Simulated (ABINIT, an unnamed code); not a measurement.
# Calculated records

### RbCl (Pm-3m): the gap against temperature

Symmetry: Pm-3m, No. 221, cubic system. The conventional cell has a = 3.785 Å, b = 3.785 Å, c = 3.785 Å, α = 90.00°, β = 90.00°, γ = 90.00°. Nearest to Rb lie 8 Cl at 3.28 Å. Cl has 8 Rb at 3.28 Å nearest. Farther neighbours and most contacts between anions are not listed.

```
Rb Cl
1.0
     3.78543    0.00000    0.00000
     0.00000    3.78543    0.00000
     0.00000    0.00000    3.78543
Rb Cl
1 1
Direct
  0.00000 0.00000 0.00000
  0.50000 0.50000 0.50000
```

```yaml
method: DFT LDA, scalar-relativistic, plane waves, PseudoDojo norm-conserving pseudopotentials
program: ABINIT 10.8.3
settings_of_one_run: cutoff 24 Ha, 6×6×6 k-mesh, nonlocal form spherical harmonics, fixed occupations, tolvrs 1.00e-10, 2×2×2 q-mesh
notes: The program’s warnings: ASR/=0 not allowed with q/=0 => ASR reset to 0 locally 
. These are harmonic frequencies at zero temperature: anharmonic shifts and linewidths and thermal expansion are left out. The q mesh stands for a supercell only 7.6 Å across, so branches between the solved wavevectors are rough. The structure comes from a database by way of an earlier relaxation and need not be the phase that is stable at ambient conditions.
space_group_after_relaxation: Pm-3m
volume_per_atom: 27.1 Å³
highest_optical_zone_centre_mode_no_lo_to_term: 120.1 cm⁻¹
highest_mode_moved_by_the_lo_to_term: 182.8 cm⁻¹
mean_high_frequency_dielectric_constant: 2.91
largest_born_charge_in_size_third_of_the_trace: 1.24 e
mean_static_dielectric_constant: 6.74
q_mesh: 2×2×2
lowest_mode_on_the_q_mesh_acoustic_ones_at_the_zone_centre_apart: 55.3 cm⁻¹
zero_point_energy_per_atom: 19.0 meV
heat_capacity_at_300_k: 24.4 J/(mol atoms K)
vibrational_entropy_at_300_k: 44.9 J/(mol atoms K)
kohn_sham_gap_on_the_mesh: 5.10 eV
zero_point_shift_of_the_gap: -116 meV
shift_of_the_gap_at_300_k: -348 meV
imaginary_modes_on_the_q_mesh: none
```

Electron-phonon coupling alone, on the mass shell and without the expansion of the lattice, changes the 5.10 eV Kohn-Sham gap of RbCl (Pm-3m) by -116 meV at 0 K and by -348 meV at 300 K, in the last sum; the other sums gave -25, -68 and -85 meV at 0 K, so the value is not converged. At the LDA level the optical modes of RbCl (Pm-3m) at the zone centre (no LO-TO term) lie at 120 cm⁻¹.

Wall times in the study that this comes from, which may hold more runs than are used here (LDA, RbCl, 2 atoms), on shared hosts:

| program | run | k-mesh | cutoff | q-mesh | fine q-mesh | hardware | runs | wall time |
| --- | --- | --- | --- | --- | --- | --- | --- | --- |
| unnamed code | SCF | 4×4×4 | 653.1 eV | – | – | 2 threads of Arm Neoverse N1 | 1 | 0.97 s |
| unnamed code | cell relaxation | 6×6×6 | 653.1 eV | – | – | 2 threads of Arm Neoverse N1 | 2 | 3.4 to 13 s each |

Each time is that of one step. Some steps read the files of earlier runs, which need not all be listed here.

[Host names and launcher messages were left out of these logs when they were recorded.]

[Logs are printed without paths, hosts, clocks, repeated set-up lines and the standing remarks that a program may print on its own settings, such as how far it seeks lower states.]

[Hosts, paths, dates, database ids (printed as entryN), source tags and the programs' standing remarks are cut or masked in the printed files.]
